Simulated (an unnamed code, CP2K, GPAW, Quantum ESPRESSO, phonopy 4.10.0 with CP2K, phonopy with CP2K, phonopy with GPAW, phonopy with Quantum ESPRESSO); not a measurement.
# C (P6_3/mmc once relaxed): zone-centre modes from displaced atoms, part 3 of 3

Wanted: relaxed cell and Γ modes of C (P6_3/mmc once relaxed), from more than one program.

Quantum ESPRESSO 7.5; DFT LDA, plane waves, GBRV ultrasoft pseudopotentials (first level; the others are named where they enter).

So far, highest optical zone-centre mode (no LO-TO term) (cm⁻¹): step 5 (force constants by phonopy, Quantum ESPRESSO LDA (own cell)) 1603; step 8 (force constants by phonopy, GPAW LDA (own cell)) 1609; step 12 (force constants by phonopy, CP2K LDA DZVP-MOLOPT-SR-GTH (own cell)) 1611.

The database entry behind the starting cell differs from later determinations by our own check (an axis about 1.2 % long against later determinations), so it need not match the best structure at ambient conditions.

## Step 14: Forces on displaced atoms, CP2K GFN1-xTB

Extended tight binding keeps a minimal basis and fitted matrix elements, to save cost against DFT; its parameters were fitted to molecules.

This step: GFN1-xTB tight binding, periodic (CP2K 2026.2).

The input, forces.py:

```python
import os
import numpy as np
from ase.io import read, write
from ase.calculators.cp2k import CP2K
from glob import glob

INP = '''&FORCE_EVAL
 &DFT
  &QS
   METHOD xTB
   EPS_DEFAULT 1E-12
   &XTB
    GFN_TYPE 1
    DO_EWALD T
    CHECK_ATOMIC_CHARGES F
   &END
  &END
  &POISSON
   &EWALD
    EWALD_TYPE SPME
    ALPHA 1.0
    GMAX 75
   &END
  &END
  &KPOINTS
   SCHEME MONKHORST-PACK 21 21 6
   GAMMA_CENTERED T
  &END
  &SCF
   EPS_SCF 1E-6
   SCF_GUESS ATOMIC
   ADDED_MOS 8
   &DIAGONALIZATION
   &END
   &MIXING
    METHOD BROYDEN_MIXING
    ALPHA 0.2
    NBUFFER 10
   &END
   &SMEAR
    METHOD FERMI_DIRAC
    ELECTRONIC_TEMPERATURE 1160
   &END
  &END
 &END
&END'''

def calculator(label):
    return CP2K(command='mpirun -n 4 cp2k.psmp -s', label=label, xc=None, basis_set=None, basis_set_file=None, potential_file=None,
                pseudo_potential=None, cutoff=None, max_scf=200, poisson_solver=None, stress_tensor=False, print_level='MEDIUM', inp=INP)

forces = []
for name in sorted(glob('POSCAR-*')):
    atoms = read(name, format='vasp')
    atoms.calc = calculator(name.replace('POSCAR', 'disp'))
    forces.append(atoms.get_forces())
    print(name, 'energy', round(atoms.get_potential_energy(), 6), 'eV  largest force', round(float(abs(forces[-1]).max()), 5), 'eV/A', flush=True)
    atoms.calc.close()
np.save('forces.npy', np.array(forces))
```

The input, POSCAR:

```
C 
 1.0000000000000000
     2.4442661368296856    0.0000000000000000    0.0000000000000000
    -1.2221330934148427    2.1167965536708016    0.0000000000000000
     0.0000000000000000    0.0000000000000000    6.6354404999999996
 C  
   4
Direct
  0.0000000000000000  0.0000000000000000  0.0025001000000001
  0.0000000000000000  0.0000000000000000  0.5025001000000001
  0.3333333333333333  0.6666666666666666  0.0025001000000001
  0.6666666666666666  0.3333333333333333  0.5025001000000001
```

The input, displace.py:

```python
import phonopy
from phonopy.interface.calculator import read_crystal_structure, write_supercells_with_displacements

cell, info = read_crystal_structure('POSCAR', interface_mode='vasp')
ph = phonopy.Phonopy(cell, supercell_matrix=[1, 1, 1], primitive_matrix='P')
ph.generate_displacements(distance=0.03)
write_supercells_with_displacements('vasp', ph.supercell, ph.supercells_with_displacements)
ph.save('phonopy_disp.yaml')
print(len(ph.supercells_with_displacements), 'displaced supercells of', len(ph.supercell), 'atoms')
```

On the command line:

```sh
$ python displace.py
$ python forces.py
```

What it wrote:

```text
POSCAR-001 energy -231.588547 eV  largest force 0.53105 eV/A
POSCAR-002 energy -231.588508 eV  largest force 0.53113 eV/A
```

Numbers from this step:

| Item | Value |
| --- | --- |
| net force left over, by displaced cell | 0, 0 eV/Å |

The largest force component is 0.53 eV/Å.

## Step 15: Force constants by phonopy, CP2K GFN1-xTB

The input, phonons.py:

```python
import numpy as np
import phonopy

ph = phonopy.load('phonopy_disp.yaml', produce_fc=False, is_nac=False)
f = np.load('forces.npy')
ph.forces = f - f.mean(axis=1, keepdims=True)
ph.produce_force_constants()
ph.symmetrize_force_constants()
ph.run_qpoints([[0, 0, 0]])
print('THz', np.round(ph.qpoints.frequencies[0], 3))
ph.set_irreps([0, 0, 0], degeneracy_tolerance=0.05)
ph.show_irreps()
```

On the command line:

```sh
$ python phonons.py
```

What it wrote:

```text
THz [-0.     0.     0.     0.557  0.557  2.968 22.795 22.87  45.63  45.63
 45.675 45.675]

-------------------------------
  Irreducible representations
-------------------------------
q-point: [0. 0. 0.]
Point group: 6/mmm
Point group at q-point: 6/mmm

Original rotation matrices:

     1         2         3         4         5         6
 --------  --------  --------  --------  --------  --------
  1  0  0  -1  0  0   1 -1  0  -1  1  0   0 -1  0   0  1  0
  0  1  0   0 -1  0   1  0  0  -1  0  0   1 -1  0  -1  1  0
  0  0  1   0  0 -1   0  0  1   0  0 -1   0  0  1   0  0 -1

     7         8         9        10        11        12
 --------  --------  --------  --------  --------  --------
[...]
13        14        15        16        17        18
 --------  --------  --------  --------  --------  --------
[...]
19        20        21        22        23        24
[...]
Transformation matrix:

 1.000  0.000  0.000
 0.000  1.000  0.000
 0.000  0.000  1.000

Rotation matrices after transformation matrix:

     E         i        C6        S3        C3        S6
[...]
C2        sgh       C3        S6        C6        S3
[...]
C2''       sgv       C2'       sgd      C2''       sgv
 --------  --------  --------  --------  --------  --------
[...]
C2'       sgd      C2''       sgv       C2'       sgd
 --------  --------  --------  --------  --------  --------
[...]
1  0  0  -1  0  0   1 -1  0  -1  1  0   0 -1  0   0  1  0
  0  0 -1   0  0  1   0  0 -1   0  0  1   0  0 -1   0  0  1

Character table:

  1 (  -0.000): Not found. Try adjusting tolerance value in IRREPS.
    ( 3,   0.0) ( 3, 180.0) ( 2,   0.0) ( 2, 180.0) ( 0,   0.0) ( 0,   0.0)
    ( 1, 180.0) ( 1,   0.0) ( 0,   0.0) ( 0,   0.0) ( 2,   0.0) ( 2, 180.0)
    ( 1, 180.0) ( 1,   0.0) ( 1, 180.0) ( 1,   0.0) ( 1, 180.0) ( 1,   0.0)
[...]
4 (   0.557): E2g
[...]
6 (   2.968): B1g
[...]
7 (  22.795): B1g
[...]
8 (  22.870): A2u
[...]
9 (  45.630): Not found. Try adjusting tolerance value in IRREPS.
[...]
( 0,   0.0) ( 0,   0.0) ( 0,   0.0) ( 0,   0.0) ( 0,   0.0) ( 0,   0.0)
    ( 0,   0.0) ( 0,   0.0) ( 0,   0.0) ( 0,   0.0) ( 0,   0.0) ( 0,   0.0)
```

Worked out from the results:

```
highest optical zone-centre mode (no LO-TO term) : 1524 cm⁻¹
lowest optical zone-centre mode                  : 18.58 cm⁻¹
```

No LO-TO term; unit eigenvectors of the mass-weighted matrix. Modes at Γ:

```csv
mode,frequency (cm⁻¹)
1,0.0
2,0.0
3,0.0
4,18.6
5,18.6
6,99.0
7,760.3
8,762.9
9,1522.0
10,1522.0
11,1523.6
12,1523.6
```

The highest optical mode goes from 1603 cm⁻¹ in the first level to 1524 cm⁻¹ in the same cell, which was relaxed with LDA and not with GFN1-xTB.

## Step 16: The two compared: Quantum ESPRESSO LDA GBRV ultrasoft 45 (own cell) and CP2K GFN1-xTB

Modes are paired by rank here, not by symmetry.

Numbers from this step:

```yaml
root_mean_square_difference: 80.49 cm⁻¹
largest_difference: 129.3 cm⁻¹
```

Mode numbers are those of the first run; the acoustic modes at Γ are left out. Frequencies side by side, by row:

```csv
q (reciprocal lattice),mode,Quantum ESPRESSO LDA GBRV ultrasoft 45 (own cell) (cm⁻¹),CP2K GFN1-xTB (cm⁻¹)
0 0 0,4,43.08,18.58
0 0 0,5,43.08,18.58
0 0 0,6,113.5,99
0 0 0,7,886.8,760.3
0 0 0,8,892.1,762.9
0 0 0,9,1598,1522
0 0 0,10,1598,1522
0 0 0,11,1603,1524
0 0 0,12,1603,1524
```

The largest difference on the solved modes is 129.3 cm⁻¹, 8.1 % of the first level's highest frequency, between 892 and 763 cm⁻¹ as paired by rank.

## Step 17: All levels side by side

Results are set side by side.

Optical modes at the zone centre, no LO-TO term. Levels:

```csv
level,volume (Å³/atom),highest (cm⁻¹),median (cm⁻¹),lowest optical (cm⁻¹),imaginary modes
Quantum ESPRESSO LDA GBRV ultrasoft 45 (own cell),8.583,1603,892.1,43.1,0
GPAW LDA 650 (own cell),8.453,1609,887.3,46.5,0
CP2K LDA DZVP-MOLOPT-SR-GTH 800 (own cell),8.511,1612,883.9,51.4,0
CP2K GFN1-xTB,8.583,1524,762.9,18.6,0
```

The highest mode spans 1523.6 to 1611.5 cm⁻¹ over the rows.

## Step 18: Results

```json
{
  "space group after relaxation": "P6_3/mmc",
  "highest and lowest optical mode, Quantum ESPRESSO LDA GBRV ultrasoft 45 (own cell)": "1603 and 43 cm⁻¹",
  "highest and lowest optical mode, GPAW LDA 650 (own cell)": "1609 and 46 cm⁻¹",
  "highest and lowest optical mode, CP2K LDA DZVP-MOLOPT-SR-GTH 800 (own cell)": "1612 and 51 cm⁻¹",
  "highest and lowest optical mode, CP2K GFN1-xTB": "1524 and 19 cm⁻¹",
  "highest optical zone-centre mode (no LO-TO term) (first level)": "1603 cm⁻¹"
}
```

What this shows: With Quantum ESPRESSO LDA the optical modes of C (Graphite 2H) at the zone centre run from 43 to 1603 cm⁻¹, so it is stable at Γ. In the first level's cell, CP2K GFN1-xTB misses Quantum ESPRESSO LDA GBRV ultrasoft 45 by 5.0 % of its highest frequency (root mean square). Each in its own relaxed cell, GPAW LDA 650 misses Quantum ESPRESSO LDA GBRV ultrasoft 45 by 0.41 %, and CP2K LDA DZVP-MOLOPT-SR-GTH 800, the farthest, misses it by 0.52 % of its highest frequency (root mean square). Of the further levels GPAW LDA 650 (own cell) and CP2K LDA DZVP-MOLOPT-SR-GTH 800 (own cell) stand closest, 0.22 % apart by the same measure, nearer to each other than either is to the first. Where modes are paired by rank, a crossing of modes can hide larger changes than these shares show. No row of the table has an imaginary mode at the zone centre; other wavevectors were not solved. Fitted and semiempirical models are trusted only near the systems that they were fitted to. These are harmonic frequencies at zero temperature: anharmonic shifts and linewidths and thermal expansion are left out. In a metal the frequencies hang on the k mesh and the smearing, most of all near Kohn anomalies. The unnamed code's run uses PAW files made for PBE under another functional. The electrons are smeared by 0.0999611 and 0.1 eV in the forces, which acts like an electron temperature; in a metal or semimetal, modes can move by several per cent with it and with the k mesh.

[Host names and launcher messages were left out of these logs when they were recorded.]

[Logs are printed without paths, hosts, clocks, repeated set-up lines and the standing remarks that a program may print on its own settings, such as how far it seeks lower states.]

[Hosts, paths, dates, database ids (printed as entryN), source tags and the programs' standing remarks are cut or masked in the printed files.]
